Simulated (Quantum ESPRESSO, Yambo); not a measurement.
## CaF2 (Fluorite): G0W0 in Yambo against the bands

Aim: move the bands of a G0W0 run on CaF2 (Fluorite) over a wide range.

Calculated with Yambo 5.3.0; PBE and many-body steps on it, plane waves.

### Step 1. The starting structure

It takes space group Fm-3m (No. 225, cubic). Conventional cell: a = 5.462 Å, b = 5.462 Å, c = 5.462 Å, α = 90.00°, β = 90.00°, γ = 90.00°. Ca has 8 F at 2.37 Å nearest. F has 4 Ca at 2.37 Å nearest. Farther neighbours and most contacts between anions are not listed.

As a file:

```cif
data_structure
_symmetry_space_group_name_H-M 'P 1'
_symmetry_Int_Tables_number 1
_cell_length_a 3.8622
_cell_length_b 3.8622
_cell_length_c 3.8622
_cell_angle_alpha 60.000
_cell_angle_beta 60.000
_cell_angle_gamma 60.000
_cell_volume 40.74
loop_
_atom_site_label
_atom_site_type_symbol
_atom_site_fract_x
_atom_site_fract_y
_atom_site_fract_z
_atom_site_occupancy
Ca1 Ca 0.00000 0.00000 0.00000 1
F2 F 0.25000 0.25000 0.25000 1
F3 F 0.75000 0.75000 0.75000 1
```

The cell and positions come from the Crystallography Open Database and are kept as given unless a step says otherwise.

### Step 2. 39 bands

This step: Yambo 5.3.0; G0W0 on PBE, plane waves, norm-conserving pseudopotentials.

Now the one-shot GW correction: screening in the RPA, then the self-energy of the levels asked for.

File gw1.in:

```
HF_and_locXC
gw0
dyson
ppa
em1d
rim_cut
RandQpts= 1000000
RandGvec= 1 RL
EXXRLvcs= 72 Ry
VXCRLvcs= 288 Ry
Chimod= "HARTREE"
% BndsRnXp
 1 | 39 |
%
NGsBlkXp= 15.5 Ry
% LongDrXp
 1 | 1 | 1 |
%
% GbndRnge
 1 | 39 |
%
DysSolver= "n"
ExtendOut
PPAPntXp= 27.21138 eV
% QPkrange
 7 | 7 | 11 | 14 |
 1 | 1 | 11 | 14 |
%
```

Run with:

```console
$ OMP_NUM_THREADS=1 mpirun -n 4 yambo -F gw1.in -J gw1 -C gw1 > gw1.log
```

Output:

```text
 Yambo, version 5.3.0

 [02] CORE Variables Setup
 =========================

  [... cell, symmetries and grids as in the set-up ...]

  [02.05] Energies & Occupations
  ==============================

  [X] === General ===
  [X] Electronic Temperature                        :  0.000000  0.000000 [eV K]
  [X] Bosonic    Temperature                        :  0.000000  0.000000 [eV K]
  [X] Finite Temperature mode                       : no
  [X] El. density                                   :  0.58914E+24 [cm-3]
  [X] Fermi Level                                   :  3.395697 [eV]

  [X] === Gaps and Widths ===
  [X] Conduction Band Min                           :  7.332238 [eV]
  [X] Valence Band Max                              :  0.000000 [eV]
  [X] Filled Bands                                  :  12
  [X] Empty Bands                                   :    13   492
  [X] Direct Gap                                    :  7.584991 [eV]
  [X] Direct Gap localized at k                     :  1
  [X] Indirect Gap                                  :  7.332238 [eV]
  [X] Indirect Gap between kpts                     :   7   1
  [X] Last valence band width                       :  0.829785 [eV]
  [X] 1st conduction band width                     :  2.070350 [eV]

 [03] Transferred momenta grid and indexing
 ==========================================

 IBZ Q-points                                      :   8
 BZ  Q-points                                      :   64

 K/Q-points units:
 rlu = crystal or reduced units; cc = cartesian coordinates; iku = interal k-units

 Q [1]          [rlu]:  0.000000  0.000000  0.000000
 Q [2]          [rlu]:  0.45732E-17  0.45732E-17  0.25000
 Q [3]          [rlu]: -0.91463E-17 -0.91463E-17 -0.50000
 Q [4]          [rlu]:  0.17148E-17  0.25000      0.25000
 Q [5]          [rlu]:  0.35773E-17  0.25000      0.50000
 Q [6]          [rlu]: -0.91463E-17  0.25000     -0.25000
 Q [7]          [rlu]: -0.34296E-17 -0.50000     -0.50000
 Q [8]          [rlu]:  0.250000 -0.500000 -0.250000

 [04] Coloumb potential Random Integration (RIM)
 ===============================================

  [04.01] RIM initialization
  ==========================

  * Diagonal components only detected *

  8 x (sBL volume)        :  0.112787 [a.u.]
  sBZ random points       :  1000000
  Points outside the sBZ  :   7968281
  RL volume               :  0.902294 [a.u.]
  Integrated volume       :  0.905885 [a.u.]

  [04.02] RIM integrals
  =====================

  Gamma point sphere radius             :  0.087640 [a.u.]
  Points outside the sphere             :   800476
  [Int_sBZ(q=0) 1/q^2]*(Vol_sBZ)^(-1/3) =:  7.776341
                                 should be <:  7.795600

  Summary of Coulomb integrals for non-metallic bands |Q|[au] RIM/Bare

  Q [1] 0.100000E-4 0.997530 * Q [2] 0.263591 1.070250
  Q [4] 0.304368 1.068537 * Q [6] 0.430442 1.029264
  Q [5] 0.504738 1.023645 * Q [3] 0.527181 1.020007
  Q [7] 0.608736 1.016961 * Q [8] 0.680588 1.014075

 [05] Dipoles
 ============

  [05.01] Setup: observables and procedures
  =========================================

 [06] Dynamic Dielectric Matrix (PPA)
 ====================================

 [WR./gw1//ndb.pp]---------------------------------------------------------------
  Brillouin Zone Q/K grids (IBZ/BZ)                :    8   64    8   64
  RL vectors                                       :   3527 [WF]
  Coulomb cutoff potential                         : none
  Electronic Temperature                           :  0.000000 [K]
  Bosonic    Temperature                           :  0.000000 [K]
  PPA    diel. fun.  energies                      : Perdew, Burke & Ernzerhof(X)+Perdew, Burke & Ernzerhof(C)
  wavefunctions                                    : Perdew, Burke & Ernzerhof(X)+Perdew, Burke & Ernzerhof(C)
  Global Gauge                                     : length
  X matrix size                                    :   331
  X band range                                     :    1   39
  X e/h energy range                               : -1.000000 -1.000000 [eV]
  X Time ordering                                  : R
  X Hxc Kernel                                     : HARTREE
  X Drude frequency                                :  0.000000  0.000000
  X poles                                          :  100.0000 [o/o]
  RL vectors in the sum                            :   3527
  [r,Vnl] included                                 : yes
  Field direction                                  :  0.577350E-5  0.577350E-5  0.577350E-5
  BZ energy Double Grid                            : no
  BZ energy DbGd points                            : 0
  BZ Q point size factor                           : -1.000000
  X Optical Averaged directions                    : none

 [07] Local Exchange-Correlation + Non-Local Fock
 ================================================

 [VXC] Plane waves :  22659
 [EXS] Plane waves :  2837

 QP @ state[ 1 ] K range:  1  1
 QP @ state[ 1 ] b range:  11  14
 QP @ state[ 2 ] K range:   7   7
 QP @ state[ 2 ] b range:  11  14

 [xc] Functional : Perdew, Burke & Ernzerhof(X)+Perdew, Burke & Ernzerhof(C)
 [xc] LIBXC used to calculate xc functional
  PP Number of Atomic Species                      :  2
  NLCC RL compoments                               :  22659
  PP Number of Atomic Species                      :  2
  NLCC RL compoments                               :  22659

 [xc] E_xc :  -14.53482 [Ha]
      E_xc :  -29.06964 [Ry]

  Local XC kind (lXC) : Perdew, Burke & Ernzerhof(X)+Perdew, Burke & Ernzerhof(C)
  Non-Local XC kind (nlXC) : Hartree-Fock

  Corrections @ K [1] :  [eV]
 <11|nlXC|11> = -30.27454 -0.52298E-17 <11|lXC|11> = -22.74376  0.18882E-15
 <12|nlXC|12> = -30.27452  0.44836E-17 <12|lXC|12> = -22.74376  0.37763E-15
 <13|nlXC|13> = -5.124454 -0.13344E-17 <13|lXC|13> = -9.285602 -0.18882E-15
 <14|nlXC|14> = -7.273026  0.10362E-17 <14|lXC|14> = -14.76295 -0.18882E-15

  Corrections @ K [7] :  [eV]
 <11|nlXC|11> = -30.05484  0.84532E-17 <11|lXC|11> = -22.57272  0.47204E-16
 <12|nlXC|12> = -30.68654 -0.10487E-16 <12|lXC|12> = -23.18222  0.18882E-15
 <13|nlXC|13> = -7.394849 -0.82610E-18 <13|lXC|13> = -13.31172 -0.11801E-16
 <14|nlXC|14> = -8.417166  0.10435E-17 <14|lXC|14> = -15.90136 -0.94408E-16

 [08] Dyson equation: Newton solver
 ==================================

  [08.01] G0W0 (W PPA)
  ====================

  [  GW  ] Bands range     :    1   39
  [GW/PPA] G damping       :  0.100000 [eV]

  QP @ state[ 1 ] K range:  1  1
  QP @ state[ 1 ] b range:  11  14
  QP @ state[ 2 ] K range:   7   7
  QP @ state[ 2 ] b range:  11  14

   Sc/G bands                                       :    1   39
   Sc/G damping                                     :  0.100000 ev
   Sc bands terminator                              : no
   Sx RL components                                 :  2837

   QP @ state[ 1 ] K range                          :  1  1
   QP @ state[ 1 ] b range                          :  11  14
   QP @ state[ 2 ] K range                          :   7   7
   QP @ state[ 2 ] b range                          :  11  14
   GF energies kind                                 : Perdew, Burke & Ernzerhof(X)+Perdew, Burke & Ernzerhof(C)
   GF WF`s kind                                     : Perdew, Burke & Ernzerhof(X)+Perdew, Burke & Ernzerhof(C)
   Xs energies kind                                 : Perdew, Burke & Ernzerhof(X)+Perdew, Burke & Ernzerhof(C)
   Xs WF`s kind                                     : Perdew, Burke & Ernzerhof(X)+Perdew, Burke & Ernzerhof(C)

 [11] Game Over & Game summary
```

Run time: 39 s. Hardware: 4 MPI ranks of Arm Neoverse V1, shared host; peak memory 1.4 GiB.

Numbers from this step:

```
G0W0 gap on the points computed              : 10.30 eV
starting gap on the mesh                     : 7.332 eV
k of the valence top                         : 0, -0.5, -0.5
k of the conduction bottom                   : 0, 0, 0
least direct G0W0 gap on the computed points : 10.64 eV
Z at the valence top                         : 0.8111
Z at the conduction bottom                   : 0.8918
```

The gap on the mesh goes from 7.33 eV to 10.30 eV, a correction of +2.97 eV.

### Step 3. 72 bands

gw2.in, as its differences from gw1.in of step 2:

```diff
@@ -12,3 +12,3 @@
 % BndsRnXp
- 1 | 39 |
+ 1 | 72 |
 %
@@ -19,3 +19,3 @@
 % GbndRnge
- 1 | 39 |
+ 1 | 72 |
 %
```

Run with:

```console
$ OMP_NUM_THREADS=1 mpirun -n 4 yambo -F gw2.in -J gw2 -C gw2 > gw2.log
```

Output:

```text
 Yambo, version 5.3.0

 [02] CORE Variables Setup
 =========================

  [... cell, symmetries and grids as in the set-up ...]

  [02.05] Energies & Occupations
  ==============================

  [X] === General ===
  [X] Electronic Temperature                        :  0.000000  0.000000 [eV K]
  [X] Bosonic    Temperature                        :  0.000000  0.000000 [eV K]
  [X] Finite Temperature mode                       : no
  [X] El. density                                   :  0.58914E+24 [cm-3]
  [X] Fermi Level                                   :  3.395697 [eV]

  [X] === Gaps and Widths ===
  [X] Conduction Band Min                           :  7.332238 [eV]
  [X] Valence Band Max                              :  0.000000 [eV]
  [X] Filled Bands                                  :  12
  [X] Empty Bands                                   :    13   492
  [X] Direct Gap                                    :  7.584991 [eV]
  [X] Direct Gap localized at k                     :  1
  [X] Indirect Gap                                  :  7.332238 [eV]
  [X] Indirect Gap between kpts                     :   7   1
  [X] Last valence band width                       :  0.829785 [eV]
  [X] 1st conduction band width                     :  2.070350 [eV]

 [03] Transferred momenta grid and indexing
 ==========================================

 IBZ Q-points                                      :   8
 BZ  Q-points                                      :   64

 K/Q-points units:
 rlu = crystal or reduced units; cc = cartesian coordinates; iku = interal k-units

 Q [1]          [rlu]:  0.000000  0.000000  0.000000
 Q [2]          [rlu]:  0.45732E-17  0.45732E-17  0.25000
 Q [3]          [rlu]: -0.91463E-17 -0.91463E-17 -0.50000
[...]
NLCC RL compoments                               :  22659
  PP Number of Atomic Species                      :  2
  NLCC RL compoments                               :  22659

 [xc] E_xc :  -14.53482 [Ha]
      E_xc :  -29.06964 [Ry]

  Local XC kind (lXC) : Perdew, Burke & Ernzerhof(X)+Perdew, Burke & Ernzerhof(C)
  Non-Local XC kind (nlXC) : Hartree-Fock

  Corrections @ K [1] :  [eV]
 <11|nlXC|11> = -30.27454 -0.52298E-17 <11|lXC|11> = -22.74376  0.18882E-15
 <12|nlXC|12> = -30.27452  0.44836E-17 <12|lXC|12> = -22.74376  0.37763E-15
 <13|nlXC|13> = -5.124454 -0.13344E-17 <13|lXC|13> = -9.285602 -0.18882E-15
[...]
Corrections @ K [7] :  [eV]
[...]
<13|nlXC|13> = -7.394849 -0.82610E-18 <13|lXC|13> = -13.31172 -0.11801E-16
 <14|nlXC|14> = -8.417166  0.10435E-17 <14|lXC|14> = -15.90136 -0.94408E-16

 [08] Dyson equation: Newton solver
 ==================================

  [08.01] G0W0 (W PPA)
  ====================

  [  GW  ] Bands range     :    1   72
  [GW/PPA] G damping       :  0.100000 [eV]

  QP @ state[ 1 ] K range:  1  1
  QP @ state[ 1 ] b range:  11  14
  QP @ state[ 2 ] K range:   7   7
  QP @ state[ 2 ] b range:  11  14

   Sc/G bands                                       :    1   72
   Sc/G damping                                     :  0.100000 ev
   Sc bands terminator                              : no
   Sx RL components                                 :  2837

   QP @ state[ 1 ] K range                          :  1  1
   QP @ state[ 1 ] b range                          :  11  14
   QP @ state[ 2 ] K range                          :   7   7
   QP @ state[ 2 ] b range                          :  11  14
   GF energies kind                                 : Perdew, Burke & Ernzerhof(X)+Perdew, Burke & Ernzerhof(C)
   GF WF`s kind                                     : Perdew, Burke & Ernzerhof(X)+Perdew, Burke & Ernzerhof(C)
   Xs energies kind                                 : Perdew, Burke & Ernzerhof(X)+Perdew, Burke & Ernzerhof(C)
   Xs WF`s kind                                     : Perdew, Burke & Ernzerhof(X)+Perdew, Burke & Ernzerhof(C)

 [11] Game Over & Game summary
```

It took 71 s on 4 MPI ranks; peak memory 1.4 GiB.

Numbers from this step:

* G0W0 gap on the points computed: 10.21 eV
* starting gap on the mesh: 7.332 eV
* k of the valence top: 0, -0.5, -0.5
* k of the conduction bottom: 0, 0, 0
* least direct G0W0 gap on the computed points: 10.54 eV
* Z at the valence top: 0.8141
* Z at the conduction bottom: 0.8903

Against the run before, the gap moves by −0.097 eV.

### Step 4. 133 bands

gw3.in, as its differences from gw2.in of step 3:

```diff
@@ -12,3 +12,3 @@
 % BndsRnXp
- 1 | 72 |
+ 1 | 133 |
 %
@@ -19,3 +19,3 @@
 % GbndRnge
- 1 | 72 |
+ 1 | 133 |
 %
```

Run with:

```console
$ OMP_NUM_THREADS=1 mpirun -n 4 yambo -F gw3.in -J gw3 -C gw3 > gw3.log
```

Output:

```text
 Yambo, version 5.3.0

 [02] CORE Variables Setup
 =========================

  [... cell, symmetries and grids as in the set-up ...]

  [02.05] Energies & Occupations
  ==============================

  [X] === General ===
  [X] Electronic Temperature                        :  0.000000  0.000000 [eV K]
  [X] Bosonic    Temperature                        :  0.000000  0.000000 [eV K]
  [X] Finite Temperature mode                       : no
  [X] El. density                                   :  0.58914E+24 [cm-3]
[...]
QP @ state[ 1 ] b range                          :  11  14
   QP @ state[ 2 ] K range                          :   7   7
   QP @ state[ 2 ] b range                          :  11  14
   GF energies kind                                 : Perdew, Burke & Ernzerhof(X)+Perdew, Burke & Ernzerhof(C)
   GF WF`s kind                                     : Perdew, Burke & Ernzerhof(X)+Perdew, Burke & Ernzerhof(C)
   Xs energies kind                                 : Perdew, Burke & Ernzerhof(X)+Perdew, Burke & Ernzerhof(C)
   Xs WF`s kind                                     : Perdew, Burke & Ernzerhof(X)+Perdew, Burke & Ernzerhof(C)

 [11] Game Over & Game summary
```

It took 2.2 min on 4 MPI ranks; peak memory 1.4 GiB; 8.8 min of CPU time.

This step gave:

```
G0W0 gap on the points computed              : 10.28 eV
starting gap on the mesh                     : 7.332 eV
k of the valence top                         : 0, -0.5, -0.5
k of the conduction bottom                   : 0, 0, 0
least direct G0W0 gap on the computed points : 10.60 eV
```

Against the run before, the gap moves by +0.070 eV.

(Continued in part 2 of 2.)

[Paths, hosts, dates, memory and timing lines, banners, echoed tables and standing remarks are left out of the program output.]

[Logs are printed without paths, hosts, clocks, repeated set-up lines and the standing remarks that a program may print on its own settings, such as how far it seeks lower states.]

[Runs of the session that timed out or met a known fault of the program may be left out.]

[Hosts, paths, dates, database ids (printed as entryN), source tags and the programs' standing remarks are cut or masked in the printed files.]

[This study's Quantum ESPRESSO runs used version 7.5.]
